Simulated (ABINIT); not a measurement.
Two runs on BN (P6_3/mmc).

```
B N
1.0
     2.50399    0.00000    0.00000
    -1.25199    2.16852    0.00000
     0.00000    0.00000    6.66120
B N
2 2
Direct
  0.33333 0.66667 0.25000
  0.66667 0.33333 0.75000
  0.33333 0.66667 0.75000
  0.66667 0.33333 0.25000
```

The cell and positions come from the Crystallography Open Database and are kept as given unless a step says otherwise.

The first (ABINIT, G0W0 on PBE, norm-conserving files, 6×6×2 mesh, 66 bands, screening to 136.1 eV, Godby-Needs plasmon pole) moved the gap on the mesh from 4.31 eV to 5.55 eV.

**Question.** What gap does the second give (ABINIT, QSGW on PBE, norm-conserving files, 6×6×2 mesh, 66 bands, screening to 136.1 eV, Godby-Needs plasmon pole, carried to self-consistency)?

6.31 eV, that is +0.76 eV from the first. Updating levels and orbitals weakens the screening, and without vertex terms the gap overshoots.

The 6×6×2 mesh is coarse for this cell, which bears on the long-range parts of exchange and screening.

In the updated screening the q = 0 part is built from Kohn-Sham bands under a rigid shift, the other q from the quasiparticle levels.

Measured cost of this study's runs, whether or not they are used above (ABINIT, PBE, BN, 4 atoms, cutoff 36 Ha), all on 8 MPI ranks of Arm Neoverse V2, shared host:

| run | k-mesh | bands | screening cutoff | frequencies | runs | wall time |
| --- | --- | --- | --- | --- | --- | --- |
| SCF | 9×9×4 | – | – | – | 1 | 6.9 s |
| states at fixed density | 6×6×2 | 74 | – | – | 1 | 25 s |
| screening | 6×6×2 | 66 | 5 Ha | plasmon pole | 1 | 8.1 s |
| G0W0 self-energy | 6×6×2 | 66 | 5 Ha | plasmon pole | 1 | 4.1 s |
| QSGW self-energy, one cycle | 6×6×2 | 66 | 5 Ha | plasmon pole | 6 | 47 to 49 s each |
| screening, one cycle | 6×6×2 | 66 | 5 Ha | plasmon pole | 10 | 2.8 to 7.8 s each |

Each time is that of one step. Some steps read the files of earlier runs, which need not all be listed here.

[Paths, hosts, dates, memory and timing lines, banners, echoed tables and standing remarks are left out of the program output.]

[Logs are printed without paths, hosts, clocks, repeated set-up lines and the standing remarks that a program may print on its own settings, such as how far it seeks lower states.]

[Runs of the session that timed out or met a known fault of the program may be left out.]

[Hosts, paths, dates, database ids (printed as entryN), source tags and the programs' standing remarks are cut or masked in the printed files.]

[G0W0 gaps are taken among the corrected bands and points alone; a level outside them can change the order at an edge.]

[Where the unnamed code stands beside ABINIT at settings called matched, ABINIT's density can come from a denser mesh and the files from another edition; pairs whose starting gaps differed by over 0.03 eV were left out, so agreement reads better than it is.]
